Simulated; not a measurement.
# Magnetic state of SrCo2As2 from several starts, part 2 of 2

Does SrCo2As2 prefer parallel or opposed moments?

Plane-wave spin-polarised DFT; first run at PBEsol; each input names its own settings.

So far, largest site moment (μB): step 2 (start 1: ferro ++) 0.503; step 4 (start 3: antiferro q=(1/2,1/2,1/2) +−+−) 0.480.

In doubt: couplings from runs with rigid moments are approximate, which bears on exchange couplings and what follows from them.

## (5) Start 4: antiferro q=(1/2,1/2,1/2) +−−+

Level of this step: PBEsol; plane-wave spin-polarised DFT, collinear, PAW, self-consistent single point; PAW set soft_1.

The density is converged from the given moments; the state reached depends on that start.

This order needs a doubled cell of 10 atoms.

input.yaml

```yaml
crystal:
  lattice:
    - [-3.9815145952, 3.9815145952, 11.448726363]
    - [0.0, 0.0, 11.448726363]
    - [0.0, 3.9815145952, 0.0]
  atoms:
    - { symbol: Sr, position: [0.0, 0.0, 0.0] }
    - { symbol: Sr, position: [0.5, 0.0, 0.0] }
    - { symbol: Co, position: [0.0, 0.25, 0.5], spin: 2.0 }
    - { symbol: Co, position: [0.5, 0.25, 0.5], spin: -2.0 }
    - { symbol: Co, position: [0.5, 0.75, 0.5], spin: -2.0 }
    - { symbol: Co, position: [0.0, 0.75, 0.5], spin: 2.0 }
    - { symbol: As, position: [0.0, 0.35135471, 0.0] }
    - { symbol: As, position: [0.5, 0.35135471, 0.0] }
    - { symbol: As, position: [0.0, 0.64864529, 0.0] }
    - { symbol: As, position: [0.5, 0.64864529, 0.0] }
magnetization:
  spin_polarized: true
kpoints:
  mp_grid: { grid: [7, 14, 14] }
hamiltonian:
  xc: pbesol
  pseudopotentials: { kind: paw, paw: { folder: soft_1 }, xc_functional: pbe }
scf:
  occupations: { method: fermi_dirac, width: 0.1 }
  lower_state_search: "off"
checkpoint:
  write: ground.run
  compress: false
  write_wavefunctions: false
  write_every: 100000
```

Started as:

```bash
dft run input.yaml --threads 4 --pin off --max-ram 8192MiB --backend cpu --events-out ev --progress --plain --runs-dir out
```

Numbers of over 12 decimals in the logs are rounded to 6 here.

Log:

```text
[...]
Crystal: 10 atoms, lattice volume = 181.490 Å³
Basis set: ecut = 420 eV, 3591 PW (Γ)
Bands: 94, of which v1, the nominal top of the filled ones, is band 74 counted from 1 (73 counted from 0)
Symmetry: 16 space group operations
[...]
k-points: 144 of 1372
[...]
Starting moments: Σ|m| = 8 μB on 4 of 10 sites
[...]
Free energy (F): -46614.991911 eV
[...]
Internal energy: -46614.652482 eV  (E = F + TS)
E sigma→0 (E₀):  -46614.822197 eV
Entropy (-TS):   -0.339429 eV (-33.943 meV/atom)
Fermi energy:    12.636977 eV
[...]
[key lines of the parts left out:]
SCF converged after 22 iterations
Magnetization: 0.0000 μB (74.0000 up, 74.0000 down)
```

The job ended after 89 s (4 threads of Arm Neoverse V2, shared host; peak memory 2.7 GiB; 5.8 min of CPU time).

The run ends non-magnetic by the rule used here (no moment over 0.15 μB; the largest is 0.000), 5.31 meV an atom above the first run in free energy.

## (6) Start 5: antiferro q=(0,0,1/2) +−−+

A self-consistent run from these starting moments shows which magnetic state they lead to.

The cell is doubled to 10 atoms to hold this order.

This run holds the same structure in another cell (a 12.758 → 6.379 Å, b 11.449 → 6.379 Å, c 3.982 → 12.758 Å, α 90.0 → 143.6°, β 71.8 → 143.6°, γ 26.2 → 52.4°).

input.yaml, the sections that differ from step 5:

```yaml
crystal:
  lattice:
    - [-1.9907572976, 1.9907572976, 5.7243631815]
    - [1.9907572976, -1.9907572976, 5.7243631815]
    - [3.9815145952, 3.9815145952, -11.448726363]
  atoms:
    - { symbol: Sr, position: [0.0, 0.0, 0.0] }
    - { symbol: Sr, position: [0.0, 0.0, 0.5] }
    - { symbol: Co, position: [0.75, 0.25, 0.25], spin: 2.0 }
    - { symbol: Co, position: [0.75, 0.25, 0.75], spin: -2.0 }
    - { symbol: Co, position: [0.25, 0.75, 0.25], spin: -2.0 }
    - { symbol: Co, position: [0.25, 0.75, 0.75], spin: 2.0 }
    - { symbol: As, position: [0.35135471, 0.35135471, 0.0] }
    - { symbol: As, position: [0.35135471, 0.35135471, 0.5] }
    - { symbol: As, position: [0.64864529, 0.64864529, 0.0] }
    - { symbol: As, position: [0.64864529, 0.64864529, 0.5] }
kpoints:
  mp_grid: { grid: [14, 14, 7] }
# magnetization, hamiltonian, scf, checkpoint: as in step 5
```

Log:

```text
[...]
Crystal: 10 atoms, lattice volume = 181.490 Å³
Basis set: ecut = 420 eV, 3581 PW (Γ), FFT grids on a1+a2+a3, a2, −a1+a2
Bands: 94, of which v1, the nominal top of the filled ones, is band 74 counted from 1 (73 counted from 0)
Symmetry: 8 space group operations
[...]
k-points: 228 of 1372
[...]
Starting moments: Σ|m| = 8 μB on 4 of 10 sites
[...]
Free energy (F): -46615.000673 eV
[...]
Internal energy: -46614.699875 eV  (E = F + TS)
E sigma→0 (E₀):  -46614.850274 eV
Entropy (-TS):   -0.300798 eV (-30.080 meV/atom)
Fermi energy:    12.636536 eV
[...]
[key lines of the parts left out:]
SCF converged after 23 iterations
Magnetization: 0.0000 μB (74.0000 up, 74.0000 down)
```

Elapsed: 1.7 min, on 4 threads; peak memory 3.8 GiB.

The run ends antiferromagnetic, with moments up to 0.352 μB, 4.43 meV an atom above the first run in free energy.

## (7) Energies of the orders

Lowest of the starts tried; no proof of the ground state; «order kept» is no where a typed moment turned over or fell under 0.15 μB. Ranking, by row:

```
                   typed order        final state  order kept  energy over the lowest (meV an atom)  energy (meV a magnetic atom)  largest moment (μB)  net moment (μB a cell)  atoms
                      ferro ++      ferromagnetic         yes                                     0                             0                0.503                   1.037      5
antiferro q=(1/2,1/2,1/2) +-+-  antiferromagnetic         yes                                 0.486                         1.216                 0.48                       0     10
    antiferro q=(0,0,1/2) +--+  antiferromagnetic         yes                                 4.433                         11.08                0.352                       0     10
antiferro q=(1/2,1/2,1/2) +--+       non-magnetic          no                                 5.309                         13.27                    0                       0     10
                  antiferro +-       non-magnetic          no                                  5.31                         13.28                    0                       0      5
```

## (8) Against a Heisenberg model

Couplings from a run on the lowest state (rigid moments), for some of the shells:

```
 pair  distance (Å)  mean J (meV)  range within the shell (meV)
Co–Co          2.82          3.79                             0
Co–Co          3.98        -0.329                             0
Co–Co          5.63          1.35                             0
Co–Co          5.72       -0.0426                             0
Co–Co          6.30      -0.00865                             0
Co–Co          6.38        0.0458                             0
Co–Co          6.97        0.0115                         0.077
Co–Co          7.96        0.0562                             0
```

With E = −Σ J e·e over ordered pairs, summed pair by pair out to 11.79 Å, the orders cost (meV a magnetic atom):

```
                   typed order  self-consistent  from the couplings
                      ferro ++              0.0                 0.0
antiferro q=(1/2,1/2,1/2) +-+-              1.2                 1.3
    antiferro q=(0,0,1/2) +--+             11.1                13.3
```

## (9) Results

```json
{
 "lowest state found": "ferromagnetic (typed ferro ++)",
 "largest site moment in that state": "0.503 μB",
 "net moment a cell in that state": "1.04 μB",
 "next state": "antiferromagnetic, 1.22 meV a magnetic atom higher"
}
```

**Reading.** Of the runs that finished, the ferromagnetic state from the start «ferro ++» lies lowest, with moments up to 0.503 μB, 1.2 meV a magnetic atom below the next, an antiferromagnetic state. The two lowest states lie so close that the mesh, the functional or spin–orbit coupling could swap them. 2 of 5 starts lost or turned typed moments, so their energies belong to the state reached, not the one typed. The couplings rank the orders as the self-consistent runs do; the largest miss is 2.26 meV, on an order at 11.1 meV. These are free energies at a smearing of 0.1 eV.

**Limits.** Only free energies at a smearing of 0.1 eV are compared; with states at the Fermi level the differences shift at zero width. Only the starts of this study were tried; further patterns, canted and longer-period orders are not in the ranking. The cell is a computed entry of a database, at its computed volume; whether it is the phase that this substance takes at low temperature was not checked, so the results belong to this structure alone. The program's own search for lower states was off in the run that this rests on.

[Logs and program files are shortened in this print: banners, set-up blocks, solver, clock and traceback lines can be left out without a mark of their own.]

[Logs are printed without paths, hosts, clocks, repeated set-up lines and the standing remarks that a program may print on its own settings, such as how far it seeks lower states.]

[Hosts, paths, dates, database ids (printed as entryN), source tags and the programs' standing remarks are cut or masked in the printed files.]

[Where a cell is said to come from a database of computed structures, the database is the Materials Project.]
